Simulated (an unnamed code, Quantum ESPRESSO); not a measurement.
# Polarisability and absorbance of two-dimensional WSO (model structure), part 4 of 4

Aim: how much light one layer of WSO (model structure) absorbs, and at which energies. The cell was made here by substitution or stacking, whether or not such a phase is known. The cell is first relaxed with the unnamed code.

Quantum ESPRESSO 7.5; DFT, PBE, plane waves with norm-conserving potentials (PseudoDojo), scalar-relativistic, independent-particle optical response without local fields and without the non-local commutator.

So far. Step 3 (Ground state): There is a gap, 1.56 eV on this mesh (points off the mesh can give less), so no carriers' term is needed.

## Step 5: Bands on the whole mesh, 21×21×1

At the fixed density, many empty bands are solved on the mesh of the response, since the spectrum sums over them.

This step: DFT, PBE, plane waves with norm-conserving potentials (PseudoDojo), scalar-relativistic, bands at fixed density (Quantum ESPRESSO 7.5).

The input, nscf.in:

```
&control
  calculation = 'nscf'
  prefix = 'x'
  outdir = './tmp'
  pseudo_dir = './'
/
&system
  ibrav = 0
  nat = 3
  ntyp = 3
  ecutwfc = 90
  occupations = 'fixed'
  nbnd = 40
  nosym = .true.
  noinv = .true.
/
&electrons
  conv_thr = 1e-09
  electron_maxstep = 100
  diago_full_acc = .true.
/
ATOMIC_SPECIES
  W 1.0 W.upf
  S 1.0 S.upf
  O 1.0 O.upf
CELL_PARAMETERS angstrom
  3.005420433629 0.000000000000 0.000000000000
  1.502710216814 2.602770444575 0.000000000000
  0.000000000000 0.000000000000 19.130357000000
ATOMIC_POSITIONS crystal
  W 0.333333333333 0.333333333333 0.512267412200
  S 1.000000000000 0.000000000000 0.426797717400
  O 1.000000000000 0.000000000000 0.573202282600
K_POINTS automatic
  21 21 1 0 0 0
```

Command:

```
mpirun -n 4 pw.x -nk 4 -in nscf.in
```

Output:

```text
[banner, memory and clock lines left out]

     Atomic positions and unit cell read from directory:

     G-vector sticks info

     bravais-lattice index     =            0
     lattice parameter (alat)  =       5.6794  a.u.
     unit-cell volume          =    1009.8591 (a.u.)^3
     number of atoms/cell      =            3
     number of atomic types    =            3
     number of electrons       =        26.00
     number of Kohn-Sham states=           40
     kinetic-energy cutoff     =      90.0000  Ry
     charge density cutoff     =     360.0000  Ry
     Exchange-correlation= PBE
                           (   1   4   3   4   0   0   0)

     celldm(1)=   5.679422  celldm(2)=   0.000000  celldm(3)=   0.000000
     celldm(4)=   0.000000  celldm(5)=   0.000000  celldm(6)=   0.000000

     crystal axes: (cart. coord. in units of alat)
               a(1) = (   1.000000   0.000000   0.000000 )
               a(2) = (   0.500000   0.866025   0.000000 )
               a(3) = (   0.000000   0.000000   6.365285 )

     reciprocal axes: (cart. coord. in units 2 pi/alat)
               b(1) = (  1.000000 -0.577350  0.000000 )
               b(2) = (  0.000000  1.154701  0.000000 )
               b(3) = (  0.000000  0.000000  0.157102 )

     ./W.upf
     Pseudo is Norm-conserving + core correction, Zval = 14.0
     Generated using ONCVPSP code by D. R. Hamann
     Using radial grid of 1396 points,  8 beta functions with:
                l(1) =   0
                l(2) =   0
                l(3) =   1
                l(4) =   1
                l(5) =   2
                l(6) =   2
                l(7) =   3
                l(8) =   3

     ./S.upf
     Pseudo is Norm-conserving + core correction, Zval =  6.0
     Generated using ONCVPSP code by D. R. Hamann
     Using radial grid of 1146 points,  6 beta functions with:
                l(1) =   0
                l(2) =   0
                l(3) =   1
                l(4) =   1
                l(5) =   2
                l(6) =   2

     ./O.upf
     Pseudo is Norm-conserving + core correction, Zval =  6.0
     Generated using ONCVPSP code by D. R. Hamann
     Using radial grid of  936 points,  5 beta functions with:
                l(1) =   0
                l(2) =   0
                l(3) =   1
                l(4) =   1
                l(5) =   2

     atomic species   valence    mass     pseudopotential
     W                14.00     1.00000     W ( 1.00)
     S                 6.00     1.00000     S ( 1.00)
     O                 6.00     1.00000     O ( 1.00)

     No symmetry found

   Cartesian axes

     site n.     atom                  positions (alat units)
         1        W      tau(   1) = (   0.5000000   0.2886751   3.2607280  )
         2        S      tau(   2) = (   1.0000000   0.0000000   2.7166890  )
         3        O      tau(   3) = (   1.0000000   0.0000000   3.6485958  )

     number of k points=   441

     Number of k-points >= 100: set verbosity='high' to print them.

     Dense  grid:   116499 G-vectors     FFT dimensions: (  36,  36, 225)

     The potential is recalculated from file :

     Starting wfcs are   18 randomized atomic wfcs +   22 random wfcs

     Band Structure Calculation
     Davidson diagonalization with overlap
     c_bands:  1 eigenvalues not converged
     c_bands:  1 eigenvalues not converged

     ethr =  3.85E-12,  avg # of iterations = 62.3

     End of band structure calculation

     Number of k-points >= 100: set verbosity='high' to print the bands.

     highest occupied, lowest unoccupied level (ev):    -0.4029    1.1570

     XML data file, pseudopotentials, collected wavefunctions

[... left out ...]
nverged
     c_bands:  1 eigenvalues not converged

     ethr =  3.85E-12,  avg # of iterations = 62.3

     End of band structure calculation

     Number of k-points >= 100: set verbosity='high' to print the bands.

     highest occupied, lowest unoccupied level (ev):    -0.4029    1.1570

     XML data file, pseudopotentials, collected wavefunctions

```

## Step 6: Dielectric function

The spectrum is a sum over vertical transitions between filled and empty bands at the fixed density, so many empty bands are needed.

This step: DFT, PBE, plane waves with norm-conserving potentials (PseudoDojo), scalar-relativistic, independent-particle optical response without local fields and without the non-local commutator (Quantum ESPRESSO 7.5).

The input, epsilon.in:

```
&inputpp
  prefix = 'x'
  outdir = './tmp'
  calculation = 'eps'
/
&energy_grid
  smeartype = 'gauss'
  intersmear = 0.4
  wmin = 0.0
  wmax = 15
  nw = 500
/
```

Command:

```
mpirun -n 4 epsilon.x -nk 4 -in epsilon.in
```

Output:

```text
[banner, memory and clock lines left out]

     Broadcasting variables...

     IMPORTANT: XC functional enforced from input :
     Exchange-correlation= PBE
                           (   1   4   3   4   0   0   0)
     Any further DFT definition will be discarded

     G-vector sticks info

     Fermi energy [eV] is: -0.40294
     The system is a dielectric...
     metallic system: redefining wmin =     0.000000

     Performing eps calculation...

     xx,yy,zz plasmon frequences [eV] are:    10.789473310   10.789473310   10.645682616
```

This step gave:

| Quantity | Value |
| --- | --- |
| static polarisability along x | 5.755 Å |
| strongest absorbance peak | 4.966 eV |
| peak absorbance | 20.76 % |

Values under the direct gap are tails of Lorentzian lines. Absorbance of the free sheet, E ∥ x or y against photon energy; read off at these points:

| photon energy (eV) | absorbance of the free sheet, E ∥ x or y (%) |
| --- | --- |
| 0.00 | 0 |
| 0.50 | 0.0258 |
| 1.00 | 0.123 |
| 1.50 | 0.394 |
| 2.00 | 1.51 |
| 2.50 | 8.10 |
| 3.00 | 11.7 |
| 3.28 | 12.7 |
| 3.50 | 11.5 |
| 4.00 | 10.8 |
| 4.50 | 14.2 |
| 5.00 | 20.7 |
| 5.50 | 15.7 |
| 6.00 | 15.5 |
| 6.50 | 13.1 |
| 7.00 | 12.1 |
| 7.50 | 14.0 |
| 8.00 | 13.8 |
| 8.50 | 16.1 |
| 9.00 | 14.5 |
| 9.50 | 11.6 |
| 10.00 | 11.6 |
| 10.50 | 11.5 |
| 11.00 | 10.2 |
| 11.50 | 11.4 |
| 11.69 | 11.9 |
| 12.00 | 11.2 |
| 12.50 | 11.0 |
| 13.00 | 7.19 |
| 13.50 | 7.78 |
| 14.00 | 8.29 |
| 14.50 | 7.42 |
| 15.00 | 7.23 |

Values under the direct gap are tails of Lorentzian lines. The Im polarisability per area, E ∥ x or y by photon energy; read off at these points:

| photon energy (eV) | Im polarisability per area, E ∥ x or y (Å) |
| --- | --- |
| 0.00 | 0 |
| 0.50 | 0.0810 |
| 1.00 | 0.193 |
| 1.50 | 0.415 |
| 2.00 | 1.20 |
| 2.50 | 5.58 |
| 3.00 | 6.96 |
| 3.22 | 7.07 |
| 3.50 | 5.85 |
| 4.00 | 4.78 |
| 4.50 | 5.84 |
| 5.00 | 8.32 |
| 5.50 | 5.35 |
| 6.00 | 4.84 |
| 6.50 | 3.65 |
| 7.00 | 3.11 |
| 7.50 | 3.44 |
| 8.00 | 3.15 |
| 8.50 | 3.59 |
| 9.00 | 2.99 |
| 9.50 | 2.19 |
| 10.00 | 2.06 |
| 10.50 | 1.96 |
| 11.00 | 1.63 |
| 11.50 | 1.76 |
| 12.00 | 1.67 |
| 12.50 | 1.57 |
| 13.00 | 0.940 |
| 13.50 | 0.984 |
| 14.00 | 1.02 |
| 14.50 | 0.871 |
| 15.00 | 0.819 |

Table of Re polarisability per area, E ∥ x or y by photon energy:

| photon energy (eV) | Re polarisability per area, E ∥ x or y (Å) |
| --- | --- |
| 0.0 | 5.76 |
| 0.5 | 5.85 |
| 1.0 | 6.18 |
| 1.5 | 6.87 |
| 2.0 | 8.41 |
| 2.5 | 8.86 |
| 3.0 | 5.38 |
| 3.5 | 2.72 |
| 4.0 | 3.91 |
| 4.5 | 3.65 |
| 5.0 | 0.844 |
| 5.5 | -0.591 |
| 6.0 | -0.775 |
| 6.5 | -1.04 |
| 7.0 | -0.385 |
| 7.5 | -0.325 |
| 8.0 | -0.472 |
| 8.5 | -0.846 |
| 9.0 | -1.59 |
| 9.5 | -1.43 |
| 10.0 | -1.18 |
| 10.5 | -1.34 |
| 11.0 | -1.13 |
| 11.5 | -0.928 |
| 12.0 | -1.19 |
| 12.5 | -1.51 |
| 13.0 | -1.30 |
| 13.5 | -0.980 |
| 14.0 | -1.08 |
| 14.5 | -1.01 |
| 15.0 | -0.963 |

The most distinct maxima of the absorbance of the free sheet, E ∥ x or y lie at 3.28, 4.96 and 8.54 eV, the highest at 4.96 eV. 

## Step 7: Results

| Property | Result |
| --- | --- |
| static polarisability along x | 5.76 Å |
| strongest absorbance peak | 4.97 eV |
| peak absorbance | 20.8 % |

In words: At this level (PBE, independent particles) the WSO sheet has a static in-plane polarisability of 5.76 Å and absorbs 3.9 % of green light at normal incidence. In the base run the highest peak of the absorbance is 20.8 % of normally incident light, at 4.97 eV (E ∥ x, up to 15 eV). Excitons and phonon-assisted transitions are missing, and so are local fields; PBE gaps are as a rule too small, which pulls the onset down and the polarisability up. Spin-orbit coupling is left out although heavy atoms are present. epsilon.x leaves out the commutator of the non-local potential, so its intensities are off, as a rule too high. The sum runs over mesh points, so small or evenly spaced maxima can still be ripples of the mesh. In the base run the cell is 19.1 Å high, and the in-plane polarisability is (ε − 1) times that height over 4π; a run in another cell uses its own height.

[Machine, clock, banner and «Message from routine» lines are left out of the logs.]

[Logs are printed without paths, hosts, clocks, repeated set-up lines and the standing remarks that a program may print on its own settings, such as how far it seeks lower states.]

[Hosts, paths, dates, database ids (printed as entryN), source tags and the programs' standing remarks are cut or masked in the printed files.]
